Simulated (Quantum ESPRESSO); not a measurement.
# Angle-resolved view of the (110) face of bcc Cs (4-atom slab)

Wanted: the bands by layer, the work function or ionisation potential, and valence spectra of the (110) face of bcc Cs (4-atom slab). Spin–orbit coupling is left out of the bands unless a step names it.

Calculated with Quantum ESPRESSO 7.5; DFT, PBEsol, plane waves, ultrasoft GBRV pseudopotentials, scalar-relativistic.

**1. Starting point**

The cell holds 4 atoms: 4 Cs. Its edges and angles: a = 5.254 Å, b = 8.580 Å, c = 25.870 Å, α = 90.0°, β = 90.0°, γ = 144.7°. It derives from Cs. How the cell was made: stoichiometric; both faces alike. Regions: L1, 1 atom (1 Cs); L2, 1 atom (1 Cs); L3, 1 atom (1 Cs); rest, 1 atom (1 Cs). Vacuum lies along c.

**2. Relaxation**

Levels and vacuum steps follow bond lengths, so the atoms are relaxed first. 2 atoms are held to stand for the bulk.

relax.in

```
&control
  calculation = 'relax'
  prefix = 'pes'
  outdir = './tmp'
  pseudo_dir = './pp'
  tprnfor = .true.
  nstep = 45
  forc_conv_thr = 0.00117
/
&system
  ibrav = 0
  nat = 4
  ntyp = 1
  ecutwfc = 40.0
  ecutrho = 200.0
  occupations = 'smearing'
  nbnd = 26
  smearing = 'fd'
  degauss = 0.00367
/
&electrons
  conv_thr = 2.4e-08
  mixing_beta = 0.3
  electron_maxstep = 120
  mixing_mode = 'local-TF'
/
&ions
/
ATOMIC_SPECIES
Cs 132.9055 cs_pbesol_v1.uspp.F.UPF
CELL_PARAMETERS angstrom
 5.254176125 0.000000000 0.000000000
 -7.005568166 4.953684757 0.000000000
 0.000000000 0.000000000 25.870050524
ATOMIC_POSITIONS crystal
Cs 0.000000000 0.000000000 0.748744209
Cs 0.000000000 0.500000000 0.582914736 0 0 0
Cs 0.000000000 0.000000000 0.417085264 0 0 0
Cs 0.000000000 0.500000000 0.251255791
K_POINTS automatic
10 10 1 0 0 0
```

On the command line:

```console
$ OMP_NUM_THREADS=1 mpirun -n 4 pw.x -nk 4 -in relax.in > relax.out
```

What it wrote:

```text
Program PWSCF v.7.5 starts

     This program is part of the open-source Quantum ESPRESSO suite
     for quantum simulation of materials; please cite
         "P. Giannozzi et al., J. Phys.:Condens. Matter 21 395502 (2009);
         "P. Giannozzi et al., J. Phys.:Condens. Matter 29 465901 (2017);
         "P. Giannozzi et al., J. Chem. Phys. 152 154105 (2020);
          URL
     in publications or presentations arising from this work. More details at

     Parallel version (MPI & OpenMP), running on       4 processor cores
     Number of MPI processes:                 4
     Threads/MPI process:                     1

     MPI processes distributed on     1 nodes
     93853 MiB available memory on the printing compute node when the environment starts

     Current dimensions of program PWSCF are:
     Max number of different atomic species (ntypx) = 10
     Max number of k-points (npk) =  40000
     Max angular momentum in pseudopotentials (lmaxx) =  4
     Message from routine setup:
     using ibrav=0 with symmetry is DISCOURAGED, use correct ibrav instead

     K-points division:     npool     =       4
     Subspace diagonalization in iterative solution of the eigenvalue problem:
     a serial algorithm will be used

     G-vector sticks info
     --------------------
     sticks:   dense  smooth     PW     G-vecs:    dense   smooth      PW
     Sum        1489    1175    383               217213   155099   28329

     Using Slab Decomposition

     bravais-lattice index     =            0
     lattice parameter (alat)  =       9.9290  a.u.
     unit-cell volume          =    4543.8802 (a.u.)^3
     number of atoms/cell      =            4
     number of atomic types    =            1
     number of electrons       =        36.00
     number of Kohn-Sham states=           26
     kinetic-energy cutoff     =      40.0000  Ry
     charge density cutoff     =     200.0000  Ry
     scf convergence threshold =      2.4E-08
     mixing beta               =       0.3000
     number of iterations used =            8  local-TF  mixing
     energy convergence thresh.=      1.0E-04
     force convergence thresh. =      1.2E-03
     Exchange-correlation= SLA  PW   PSX  PSC
                           (   1   4  10   8   0   0   0)
     nstep                     =           45

     celldm(1)=   9.928954  celldm(2)=   0.000000  celldm(3)=   0.000000
     celldm(4)=   0.000000  celldm(5)=   0.000000  celldm(6)=   0.000000

     crystal axes: (cart. coord. in units of alat)
               a(1) = (   1.000000   0.000000   0.000000 )
               a(2) = (  -1.333333   0.942809   0.000000 )
               a(3) = (   0.000000   0.000000   4.923712 )

     reciprocal axes: (cart. coord. in units 2 pi/alat)
               b(1) = (  1.000000  1.414214 -0.000000 )
               b(2) = (  0.000000  1.060660  0.000000 )
               b(3) = (  0.000000 -0.000000  0.203099 )

     PseudoPot. # 1 for Cs read from file:
     ./pp/cs_pbesol_v1.uspp.F.UPF
     Pseudo is Ultrasoft + core correction, Zval =  9.0
     Generated by new atomic code, or converted to UPF format
     Using radial grid of  905 points,  6 beta functions with:
                l(1) =   0
                l(2) =   0
                l(3) =   1
                l(4) =   1
                l(5) =   2
                l(6) =   2
     Q(r) pseudized with  6 coefficients,  rinner =    1.500   1.500   1.500
                                                       1.500   1.500

     atomic species   valence    mass     pseudopotential
     Cs                9.00   132.90550     Cs( 1.00)

      4 Sym. Ops., with inversion, found ( 2 have fractional translation)

   Cartesian axes

     site n.     atom                  positions (alat units)
         1        Cs     tau(   1) = (   0.0000000   0.0000000   3.6866009  )
         2        Cs     tau(   2) = (  -0.6666667   0.4714045   2.8701043  )
         3        Cs     tau(   3) = (   0.0000000   0.0000000   2.0536078  )
         4        Cs     tau(   4) = (  -0.6666667   0.4714045   1.2371112  )

     number of k points=    52  Fermi-Dirac smearing, width (Ry)=  0.0037
                       cart. coord. in units 2pi/alat
        k(    1) = (   0.0000000   0.0000000   0.0000000), wk =   0.0200000
        k(    2) = (   0.0000000   0.1060660   0.0000000), wk =   0.0400000
        k(    3) = (   0.0000000   0.2121320   0.0000000), wk =   0.0400000
        k(    4) = (   0.0000000   0.3181981   0.0000000), wk =   0.0400000
        k(    5) = (   0.0000000   0.4242641   0.0000000), wk =   0.0400000
        k(    6) = (   0.0000000  -0.5303301   0.0000000), wk =   0.0200000
        k(    7) = (   0.1000000   0.1414214   0.0000000), wk =   0.0400000
        k(    8) = (   0.1000000   0.2474874   0.0000000), wk =   0.0400000
        k(    9) = (   0.1000000   0.3535534   0.0000000), wk =   0.0400000
        k(   10) = (   0.1000000   0.4596194   0.0000000), wk =   0.0400000
        k(   11) = (   0.1000000   0.5656854   0.0000000), wk =   0.0400000
        k(   12) = (   0.1000000  -0.3889087   0.0000000), wk =   0.0400000
        k(   13) = (   0.1000000  -0.2828427   0.0000000), wk =   0.0400000
        k(   14) = (   0.1000000  -0.1767767   0.0000000), wk =   0.0400000
        k(   15) = (   0.1000000  -0.0707107   0.0000000), wk =   0.0400000
        k(   16) = (   0.1000000   0.0353553   0.0000000), wk =   0.0400000
[...]
k(   45) = (   0.4000000   0.3535534   0.0000000), wk =   0.0400000
        k(   46) = (   0.4000000   0.4596194   0.0000000), wk =   0.0400000
        k(   47) = (  -0.5000000  -0.7071068   0.0000000), wk =   0.0200000
        k(   48) = (  -0.5000000  -0.6010408   0.0000000), wk =   0.0400000
        k(   49) = (  -0.5000000  -0.4949747   0.0000000), wk =   0.0400000
        k(   50) = (  -0.5000000  -0.3889087   0.0000000), wk =   0.0400000
        k(   51) = (  -0.5000000  -0.2828427   0.0000000), wk =   0.0400000
        k(   52) = (  -0.5000000  -1.2374369   0.0000000), wk =   0.0200000

     Dense  grid:   217213 G-vectors     FFT dimensions: (  45,  80, 225)

     Smooth grid:   155099 G-vectors     FFT dimensions: (  40,  72, 200)

     Estimated max dynamical RAM per process >     439.82 MB

     Estimated total dynamical RAM >       1.56 GB

     Initial potential from superposition of free atoms

     starting charge      35.8490, renormalised to      36.0000

     negative rho (up, down):  4.808E-04 0.000E+00
     Starting wfcs are   52 randomized atomic wfcs

     total cpu time spent up to now is       12.6 secs

[...]
-23.1615 -23.1615 -22.9492 -22.9453  -9.9713  -9.9696  -9.8819  -9.8818
    -9.8636  -9.8636  -9.7655  -9.6990  -9.6908  -9.6738  -9.6611  -9.6609
    -0.7330  -0.4312   0.0527   0.5976   1.5848   1.8152   2.1640   2.5531
     2.6728   2.7384

          k = 0.0000 0.1061 0.0000 ( 19339 PWs)   bands (ev):

   -23.1611 -23.1611 -22.9487 -22.9451  -9.9696  -9.9683  -9.8887  -9.8885
    -9.8683  -9.8683  -9.7636  -9.7078  -9.6876  -9.6803  -9.6665  -9.6652
    -0.6485  -0.3495   0.1325   0.6799   1.6101   1.8463   2.1763   2.5031
     2.6189   2.7341

          k = 0.0000 0.2121 0.0000 ( 19397 PWs)   bands (ev):

   -23.1602 -23.1602 -22.9475 -22.9444  -9.9652  -9.9648  -9.9139  -9.9134
    -9.8729  -9.8727  -9.7600  -9.7289  -9.7031  -9.6881  -9.6738  -9.6684
    -0.4048  -0.1162   0.3566   0.9077   1.6735   1.9245   2.2071   2.3208
     2.4454   2.6369

          k = 0.0000 0.3182 0.0000 ( 19398 PWs)   bands (ev):

   -23.1590 -23.1590 -22.9459 -22.9436  -9.9608  -9.9603  -9.9472  -9.9467
    -9.8752  -9.8749  -9.7646  -9.7575  -9.7229  -9.6956  -9.6742  -9.6701
    -0.0297   0.2331   0.6754   1.2134   1.7572   1.9096   2.0677   2.1384
     2.3475   2.3779

          k = 0.0000 0.4243 0.0000 ( 19367 PWs)   bands (ev):

   -23.1580 -23.1580 -22.9444 -22.9432  -9.9743  -9.9741  -9.9572  -9.9566
    -9.8765  -9.8762  -9.7820  -9.7814  -9.7221  -9.7044  -9.6732  -9.6713
     0.4331   0.6347   0.9756   1.3275   1.7581   1.8026   1.8833   2.0183
     2.2309   2.3175

          k = 0.0000-0.5303 0.0000 ( 19340 PWs)   bands (ev):

   -23.1577 -23.1577 -22.9434 -22.9434  -9.9844  -9.9844  -9.9557  -9.9557
[...]
2.1964   2.1966

          k = 0.1000 0.1414 0.0000 ( 19399 PWs)   bands (ev):

[...]
2.4481   2.7036

          k = 0.1000 0.2475 0.0000 ( 19395 PWs)   bands (ev):

[...]
2.2900   2.4913

          k = 0.1000 0.3536 0.0000 ( 19393 PWs)   bands (ev):

[...]
2.2415   2.3312

          k = 0.1000 0.4596 0.0000 ( 19388 PWs)   bands (ev):

[...]
2.2081   2.2940

          k = 0.1000 0.5657 0.0000 ( 19397 PWs)   bands (ev):

[...]
2.1851   2.2503

          k = 0.1000-0.3889 0.0000 ( 19390 PWs)   bands (ev):

[...]
2.3198   2.3591

          k = 0.1000-0.2828 0.0000 ( 19399 PWs)   bands (ev):

[...]
2.4611   2.5111

          k = 0.1000-0.1768 0.0000 ( 19404 PWs)   bands (ev):

[...]
2.6732   2.7612

          k = 0.1000-0.0707 0.0000 ( 19343 PWs)   bands (ev):

[...]
2.7614   2.7758

          k = 0.1000 0.0354 0.0000 ( 19339 PWs)   bands (ev):

[...]
k = 0.2000 0.2828 0.0000 ( 19415 PWs)   bands (ev):

[...]
k = 0.2000 0.3889 0.0000 ( 19413 PWs)   bands (ev):

[...]
k = 0.2000 0.4950 0.0000 ( 19407 PWs)   bands (ev):

[...]
k = 0.2000 0.6010 0.0000 ( 19426 PWs)   bands (ev):

[...]
k = 0.2000 0.7071 0.0000 ( 19425 PWs)   bands (ev):

[...]
k = 0.2000-0.2475 0.0000 ( 19453 PWs)   bands (ev):

[...]
k = 0.2000-0.1414 0.0000 ( 19420 PWs)   bands (ev):

[...]
k = 0.2000-0.0354 0.0000 ( 19404 PWs)   bands (ev):

[...]
k = 0.3000-0.1061 0.0000 ( 19453 PWs)   bands (ev):

[...]
k = 0.3000-0.0000 0.0000 ( 19399 PWs)   bands (ev):

[...]
k = 0.4000 0.7778 0.0000 ( 19480 PWs)   bands (ev):

[...]
k = 0.4000 0.8839 0.0000 ( 19476 PWs)   bands (ev):

[...]
k = 0.4000 0.9899 0.0000 ( 19425 PWs)   bands (ev):

[...]
k = 0.4000 0.0354 0.0000 ( 19390 PWs)   bands (ev):

[...]
k = 0.4000 0.1414 0.0000 ( 19367 PWs)   bands (ev):

[...]
k = 0.4000 0.2475 0.0000 ( 19388 PWs)   bands (ev):

[...]
k = 0.4000 0.3536 0.0000 ( 19407 PWs)   bands (ev):

[...]
2.1809   2.3005

          k = 0.4000 0.4596 0.0000 ( 19442 PWs)   bands (ev):

[...]
2.1357   2.3016

          k =-0.5000-0.7071 0.0000 ( 19512 PWs)   bands (ev):

[...]
2.2856   2.6231

          k =-0.5000-0.6010 0.0000 ( 19481 PWs)   bands (ev):

[...]
2.2433   2.5190

          k =-0.5000-0.4950 0.0000 ( 19457 PWs)   bands (ev):

[...]
2.0865   2.3988

          k =-0.5000-0.3889 0.0000 ( 19426 PWs)   bands (ev):

[...]
-9.9072  -9.9067  -9.7839  -9.7817  -9.7319  -9.7144  -9.6972  -9.6891
     0.8396   1.0267   1.3197   1.4268   1.6973   1.8144   1.9238   1.9532
     2.1486   2.3417

          k =-0.5000-0.2828 0.0000 ( 19397 PWs)   bands (ev):

   -23.1574 -23.1574 -22.9436 -22.9427  -9.9825  -9.9823  -9.9550  -9.9545
    -9.8857  -9.8853  -9.7884  -9.7880  -9.7217  -9.7079  -9.6800  -9.6796
     0.8290   0.9465   1.1123   1.1521   1.7296   1.8183   1.9199   1.9471
     2.1853   2.2504

          k =-0.5000-1.2374 0.0000 ( 19340 PWs)   bands (ev):

   -23.1577 -23.1577 -22.9434 -22.9434  -9.9844  -9.9844  -9.9557  -9.9557
    -9.8768  -9.8768  -9.7905  -9.7905  -9.7137  -9.7137  -9.6723  -9.6723
     0.8966   0.8966   1.0056   1.0056   1.7783   1.7783   1.9378   1.9378
     2.1966   2.1967

     the Fermi energy is     0.8802 ev

!    total energy              =    -251.56064817 Ry
     estimated scf accuracy    <       0.00000002 Ry
     smearing contrib. (-TS)   =      -0.00328129 Ry
     internal energy E=F+TS    =    -251.55736688 Ry

     The total energy is F=E-TS. E is the sum of the following terms:
     one-electron contribution =    -246.73338358 Ry
     hartree contribution      =     126.68968927 Ry
     xc contribution           =    -119.77454013 Ry
     ewald contribution        =     -11.73913244 Ry

     convergence has been achieved in  11 iterations

     negative rho (up, down):  1.830E-06 0.000E+00

     Forces acting on atoms (cartesian axes, Ry/au):

     atom    1 type  1   force =     0.00000000    0.00000000   -0.00048425
     atom    2 type  1   force =     0.00000000    0.00000000    0.00023792
     atom    3 type  1   force =     0.00000000    0.00000000   -0.00023792
     atom    4 type  1   force =     0.00000000    0.00000000    0.00048425

     Total force =     0.000685     Total SCF correction =     0.000115
     SCF correction compared to forces is large: reduce conv_thr to get better values

     BFGS Geometry Optimization
     Energy error            =      4.7E-07 Ry
     Gradient error          =      4.8E-04 Ry/Bohr

     bfgs converged in   1 scf cycles and   0 bfgs steps
     (criteria: energy <  1.0E-04 Ry, force <  1.2E-03 Ry/Bohr)

     End of BFGS Geometry Optimization

     Final energy             =    -251.5606481703 Ry
Begin final coordinates

ATOMIC_POSITIONS (crystal)
Cs               0.0000000000        0.0000000000        0.7487442090
Cs               0.0000000000        0.5000000000        0.5829147360    0   0   0
Cs               0.0000000000        0.0000000000        0.4170852640    0   0   0
Cs               0.0000000000        0.5000000000        0.2512557910
End final coordinates

     XML data file, charge density, pseudopotentials, collected wavefunctions

     Called by init_run:

     Called by electrons:

     Called by c_bands:

     Called by *egterg:

     Called by h_psi:
                                        0.00s GPU  (     698 calls)

     General routines

     Parallel routines

=------------------------------------------------------------------------------=
   JOB DONE.
=------------------------------------------------------------------------------=
```

Elapsed: 4.3 min, on 4 MPI ranks of Arm Neoverse V1, shared host; 17 min of CPU time.

Hardly anything moved in the relaxation; the energy changed by under 0.2 meV an atom.

Numbers from this step:

* free energy: -3422.6570 eV
* Fermi energy: 0.8802 eV

(Part 1 of 5 ends here.)

[Logs are printed without paths, hosts, clocks, repeated set-up lines and the standing remarks that a program may print on its own settings, such as how far it seeks lower states.]

[Hosts, paths, dates, database ids (printed as entryN), source tags and the programs' standing remarks are cut or masked in the printed files.]

[Maps of the electrostatic potential energy from the unnamed code leave out the sawtooth potential of an applied field or a dipole correction, so their vacuum need not be flat; work functions include it.]
